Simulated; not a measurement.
# V_O in ZnO (P6_3mc), charge 0, part 2 of 2

One charge state (0) of a vacancy in ZnO (P6_3mc), run in a cell of 72 host atoms with 1 O taken out.

Plane-wave PAW DFT, r2SCAN; relaxation and single points of a defect supercell.

So far: The structure; Relaxation, r2SCAN.

### Step 3. Single point on the relaxed structure

Level of this step: plane-wave PAW DFT, r2SCAN; single point of a neutral defect supercell on the structure relaxed with r2SCAN; PAW set soft_1.

Defect states can disperse in a cell of this size, so the energy is taken again at a 2×2×2 shifted mesh, on the relaxed structure. This run also reports how far each state near the gap is spread.

The sampling is now a 2×2×2 shifted mesh.

The input, q0.point/input.yaml:

```yaml
crystal:
  checkpoint: "../q0.relax.run"
  host: checkpoint
basis:
  ecutwfc: 500
  xc_grid: 2
hamiltonian:
  xc: r2scan
  pseudopotentials: { kind: paw, paw: { folder: soft_1 } }
kpoints:
  mp_grid: { grid: [2, 2, 2], shift: [0.5, 0.5, 0.5] }
scf:
  occupations: { method: fermi_dirac, width: 0.01 }
  max_iter: 80
output:
  forces: true
  eigenvalues: true
  charged_corrections:
    epsilon: [5.3, 5.3, 5.34]
    static_epsilon: [10.07, 10.07, 10.93]
    defect_position: [0.555556, 0.444444, 0.439946]
  eigenstates: { localisation: true }
  populations: true
  band_densities: [{ bands: [v1, v1] }, { bands: [c1, c1] }]
  write_density: true
  write_potential: true
  volumetric_format: npy
  elf: true
checkpoint:
  read: "../q0.relax.run"
  write: "../q0.point.run"
  compress: false
  write_wavefunctions: false
  write_every: 100000
```

Started as:

```sh
dft run input.yaml --threads 4 --pin off --max-ram 15073MiB --backend cpu --events-out ev --progress --plain --runs-dir out
```

Numbers of over 12 decimals in the logs are rounded to 6 here.

The log of the run:

```text
[...]
crystal.checkpoint: the structure is that of <dir>, a `relax` run, at its step 4: its result, under r2scan at a charge of 0 e; 71 atoms read, 0 with a starting moment; crystal.structure_sha256 for this input is
[...]
Crystal: 71 atoms, lattice volume = 929.089 Å³
Basis set: ecut = 500 eV, 23607 PW (Γ), exchange–correlation on 150×150×160 points (8 copies of the dense FFT grid, shifted against one another)
Bands: 392, of which v1, the nominal top of the filled ones, is band 321 counted from 1 (320 counted from 0)
Symmetry: 1 space group operations
[...]
k-points: 4 of 8 (time reversal used)
[...]
Stability of the state it starts from, as read at its close in the unpolarized treatment: not read negative (Ritz values of 1 − χ₀K, real part plus size of imaginary part, from 1.0 to 1.2, by its mixing steps under no symmetry)
[...]
SCF iter   8: F=-139644.137349 eV  HF=-139644.137349 eV  |F-HF|=2.07e-9  |Δ(HF+E_count)|=   8.20e-8  Δρ=2.20e-6  dr2=5.70e-8  dr2_τ=2.28e-9  ethr=1.56e-11  ⟨swp⟩=10.5  Hψ=10790  notcnv=0
SCF 1 converged in 8 iterations: F = -139644.137349 eV  dr2 = 5.70e-8
[...]
SCF converged after 8 iterations
Free energy (F): -139644.137349 eV
[...]
Internal energy: -139644.137349 eV  (E = F + TS)
E sigma→0 (E₀):  -139644.137349 eV
Fermi energy:    7.019773 eV
[...]
--- Forces (eV/Å), atoms counted from 1 ---
  atom   1  Zn    -0.02124750    -0.01020866    -0.02133265
  atom   2  Zn     0.00601736    -0.00642345     0.00087468
  [... 25 atoms left out ...]
  atom  28  O      0.00174987     0.01539321     0.02333247
  [... 1 atom left out ...]
  atom  30  Zn     0.00242825    -0.07779048     0.02583420
  [... 1 atom left out ...]
  atom  32  O      0.00385896     0.00700645    -0.03293174
  atom  33  Zn    -0.00248389     0.00546450    -0.10337783
  [... 1 atom left out ...]
  atom  35  O      0.01982233    -0.02337921     0.03162596
  [... 1 atom left out ...]
  atom  37  Zn    -0.09059001     0.05281501     0.04484093
  [... 1 atom left out ...]
  atom  39  O      0.02953176    -0.01080966    -0.03700644
  [... 19 atoms left out ...]
  atom  59  O     -0.01318874    -0.00020064     0.02081015
  [... 1 atom left out ...]
  atom  61  Zn     0.08520570     0.04308299     0.02620705
  [... 1 atom left out ...]
  atom  63  O     -0.00594899    -0.00864474    -0.04195896
  [... 8 atoms left out ...]
  max |Σ_I F_I| component: 3.58e-2 eV/Å
--- Band table (eV) ---
[...]
[... further k-points left out ...]
--- Löwdin populations: 71 sites ---
  site symbol       q [e]
     0     Zn     10.5426
     1     Zn     10.5420
  [... 25 atoms left out ...]
    27      O      7.2991
  [... 1 atom left out ...]
    29     Zn     10.7728
  [... 1 atom left out ...]
    31      O      7.2993
    32     Zn     10.7766
  [... 1 atom left out ...]
    34      O      7.2993
  [... 1 atom left out ...]
    36     Zn     10.7860
  [... 1 atom left out ...]
    38      O      7.2994
  [... 19 atoms left out ...]
    58      O      7.2991
  [... 1 atom left out ...]
    60     Zn     10.7807
  [... 1 atom left out ...]
    62      O      7.2994
  [... 8 atoms left out ...]
  spilling = 0.009508 (of n_electrons = 642.000000)
--- Band densities, each state counted as filled ---
  window                                       electrons  max residual (eV)  cut levels
  bands: [v1, v1]                               2.000000             1.1e-9           0
  bands: [c1, c1]                               2.000000             3.7e-5           0
```

It took 3.5 min on 4 threads of Arm Neoverse V2, shared host; peak memory 7.9 GiB; 14 min of CPU time.

Reading the cycles: dr2 is the Hartree energy of the density residual (eV), the measure of convergence; HF is the Harris–Foulkes estimate of the energy, which meets the free energy F at convergence.

Under r2SCAN at a 2×2×2 shifted mesh the largest force component on this structure is 0.10 eV/Å, so it isn't at rest in these settings.

From eigenstates.tsv, first k-point; energies on the run's zero. The participation number counts the atoms that a state is spread over, of 71; bands count from 0.

```tsv
spin	band	energy (eV)	occupation	participation	largest share on	share
both	315	5.164	2.00	51.6	O46	0.04
both	316	5.184	2.00	46.1	O16	0.03
both	317	5.192	2.00	50.3	O38	0.04
both	318	5.308	2.00	53.1	O50	0.03
both	319	5.362	2.00	52.7	O23	0.03
both	320	6.324	2.00	14.1	Zn37	0.13
both	321	8.066	0.00	65.2	Zn61	0.04
both	322	8.680	0.00	52.0	Zn37	0.06
both	323	8.732	0.00	46.8	Zn33	0.06
both	324	9.328	0.00	54.4	Zn18	0.04
both	325	9.527	0.00	31.7	Zn33	0.09
```

Under r2SCAN at the first k-point of a 2×2×2 shifted mesh, the highest filled state is spread over 14 of 71 atoms, and the lowest empty one, 1.74 eV above it, is spread over 65 of 71 atoms.

Valence electrons by atom (Löwdin), nearest atoms first, with the excess over far atoms of the same element, which can also hold differences between inequivalent host sites (the log counts sites from 0):

```tsv
atom	distance from the centre (Å)	electrons	excess
Zn37	1.95	10.786	0.244
Zn61	1.96	10.781	0.239
Zn33	1.97	10.777	0.235
Zn30	1.97	10.773	0.231
O32	3.28	7.299	0.002
O63	3.28	7.299	0.002
O39	3.28	7.299	0.002
O28	3.28	7.299	0.002
```

Smooth density of the highest filled band in the ac plane at fractional y = 0.444, through the centre, with atoms of Zn and O within 0.45 Å of it.

Values in units of 1e-2 Å⁻³, 13 rows by 16 columns, each cell a mean:
```
0.0 0.0 0.1 1.1 0.6 0.0 0.0 0.0 0.6 0.7 0.0 0.0 0.0 0.5 1.2 0.2
0.0 0.0 0.1 0.4 0.2 0.0 0.0 0.0 0.3 0.3 0.0 0.0 0.0 0.2 0.5 0.1
0.0 0.0 0.0 0.3 0.1 0.1 0.0 0.0 0.1 0.1 0.0 0.0 0.1 0.1 0.3 0.0
0.0 0.0 0.0 0.6 0.2 0.0 0.0 0.0 0.2 0.2 0.0 0.0 0.0 0.2 0.7 0.0
0.0 0.0 0.0 0.0 0.0 0.0 0.1 0.1 0.2 0.2 0.1 0.1 0.0 0.0 0.0 0.0
0.1 0.1 0.1 0.0 0.0 0.1 0.8 1.6 2.1 2.2 1.6 0.8 0.2 0.0 0.0 0.0
0.3 0.3 0.9 1.5 1.9 0.4 2.1 4.3 5.7 5.7 4.5 2.3 0.4 1.7 1.5 0.9
0.3 0.3 1.6 4.2 4.3 0.3 1.8 4.4 6.3 6.3 4.6 2.0 0.3 3.9 4.2 1.8
0.1 0.1 0.1 0.0 0.1 0.1 0.7 2.5 3.5 3.5 2.6 0.8 0.1 0.1 0.0 0.1
0.0 0.0 0.0 0.4 0.2 0.0 0.1 0.6 4.2 5.1 0.6 0.1 0.0 0.1 0.5 0.0
0.0 0.0 0.0 0.1 0.0 0.0 0.1 0.1 0.5 0.6 0.0 0.1 0.0 0.0 0.1 0.0
0.0 0.0 0.0 0.0 0.0 0.1 0.0 0.0 0.0 0.0 0.0 0.0 0.1 0.0 0.0 0.0
0.0 0.0 0.0 0.1 0.1 0.0 0.1 0.0 0.1 0.1 0.0 0.1 0.0 0.1 0.1 0.0
```
Columns run along a (10.0 Å), rows up along c (10.7 Å). Atoms in or near the plane, at fractional coordinates: Zn at (0.22, 0.25), O at (0.22, 0.44), Zn at (0.22, 0.75), O at (0.22, 0.94), Zn at (0.56, 0.26), Zn at (0.56, 0.75), O at (0.56, 0.94), Zn at (0.89, 0.25), O at (0.89, 0.44), Zn at (0.89, 0.75), O at (0.89, 0.94).

Smooth density of the lowest empty band in the ac plane at fractional y = 0.444, through the centre, with atoms of Zn and O within 0.45 Å of it.

Ten steps, logarithmic in the rise over the least value, from '0' (0.04 × 1e-2 Å⁻³) to '9' (3.36 × 1e-2 Å⁻³), each cell a mean:
```
2431378622332267751333147861
2331489731332279961232148972
2331145412332145521232114530
3333211123332210012333321112
4334432233223333233323332234
3234445332112335523222324534
2112333221011224322111223323
1112333321111222221111233332
2112333321101122221111233332
3333322221122333333222222222
3333211112334555555433211112
2332034311345666666543113320
1220489720356677776653047973
0110599730246677776542048983
0110266510245667766532025651
2222212221134566665422122112
3333432232223545544322332233
3223346322112348733212324533
2112334322111225422111224423
1112344321111234432111234432
1112344321001233332111234433
3333333322222222222222333333
4444321223333211123343321123
4443012113443100002344201201
```
Columns run along a (10.0 Å), rows up along c (10.7 Å). Atoms in or near the plane, at fractional coordinates: Zn at (0.22, 0.25), O at (0.22, 0.44), Zn at (0.22, 0.75), O at (0.22, 0.94), Zn at (0.56, 0.26), Zn at (0.56, 0.75), O at (0.56, 0.94), Zn at (0.89, 0.25), O at (0.89, 0.44), Zn at (0.89, 0.75), O at (0.89, 0.94).

Valence density in the ac plane at fractional y = 0.444, through the centre, with atoms of Zn and O within 0.45 Å of it. It is the smooth field of the valence electrons, not physical close to the nuclei.

Values in e/Å³, 13 rows by 16 columns, each cell a mean:
```
 0  0  1  5  3  0  0  0  4  4  1  0  0  2  5  1
 0  0  0  2  1  0  0  0  1  1  0  0  0  1  2  1
 0  0  1  6  2  0  0  0  4  5  0  0  0  2  7  1
 0  0  1 14  5  0  0  0  8 10  0  0  0  3 15  1
 0  0  0  0  0  0  0  0  0  0  0  0  0  0  0  0
 0  0  0  0  0  0  0  0  0  0  0  0  0  0  0  0
 0  0  1  2  1  0  0  0  0  0  0  0  0  1  3  1
 0  0  1  4  2  0  0  0  0  0  0  0  0  2  5  1
 0  0  0  1  1  0  0  0  1  1  0  0  0  0  1  0
 0  0  1 17  6  0  0  0 11 13  1  0  0  4 18  2
 0  0  0  2  1  0  0  0  1  1  0  0  0  1  3  0
 0  0  0  0  0  0  0  0  0  0  0  0  0  0  0  0
 0  0  0  0  0  0  0  0  0  0  0  0  0  0  1  0
```
Columns run along a (10.0 Å), rows up along c (10.7 Å). Atoms in or near the plane, at fractional coordinates: Zn at (0.22, 0.25), O at (0.22, 0.44), Zn at (0.22, 0.75), O at (0.22, 0.94), Zn at (0.56, 0.26), Zn at (0.56, 0.75), O at (0.56, 0.94), Zn at (0.89, 0.25), O at (0.89, 0.44), Zn at (0.89, 0.75), O at (0.89, 0.94).

### Step 4. Summary of results

* charge: 0
* total moment: none, the run has no spin polarisation
* energy gained in the first finished relaxation of this state as set up: 0.74 eV, from the randomly displaced start
* largest displacement from the ideal sites: 0.08 Å
* atoms nearest to the centre: Zn 1.95, Zn 1.96, Zn 1.97, Zn 1.97, O 3.28, O 3.28, O 3.28, O 3.28, O 3.29, O 3.29, O 3.31, O 3.31, Zn 3.32, O 3.32 Å
* highest filled state at the first k-point: spread over 14 of 71 atoms
* lowest empty state at the first k-point: 1.74 eV above it, spread over 65 of 71 atoms

What this shows: At charge 0 the cell relaxes by 0.74 eV from its start (a figure that depends in part on that start) in its first finished relaxation; after the last one (r2SCAN) atoms stand up to 0.08 Å from the ideal sites; at the first k-point the highest filled state is spread over 14 of 71 atoms and the lowest empty one lies 1.74 eV above it. place-levels (r2SCAN) holds charge 0 at 0 μB, and puts (+1/0) at 1.39 eV (no change of the lowest state) and (0/−1) at 1.14 eV (with band filling) (no change of the lowest state) above the valence top, with a gap of 1.10 eV. The energy fell by 0.739 eV from the randomly displaced start; against the sites as typed, Zn37 ends farthest off, by 0.08 Å, once the mean shift is taken out. Keep in mind: r2SCAN makes the gap too small and tends to spread out bound carriers; force components of up to 0.10 eV/Å remain in a run at the final settings.

[Logs are printed without paths, hosts, clocks, repeated set-up lines and the standing remarks that a program may print on its own settings, such as how far it seeks lower states.]

[Hosts, paths, dates, database ids (printed as entryN), source tags and the programs' standing remarks are cut or masked in the printed files.]

[A defect's name tells the site on which it was built; relaxed atoms can leave that site.]

[For some hosts the program warned that the k-mesh of the response run may be too coarse for force constants and the static dielectric constant; such warnings are not shown here.]
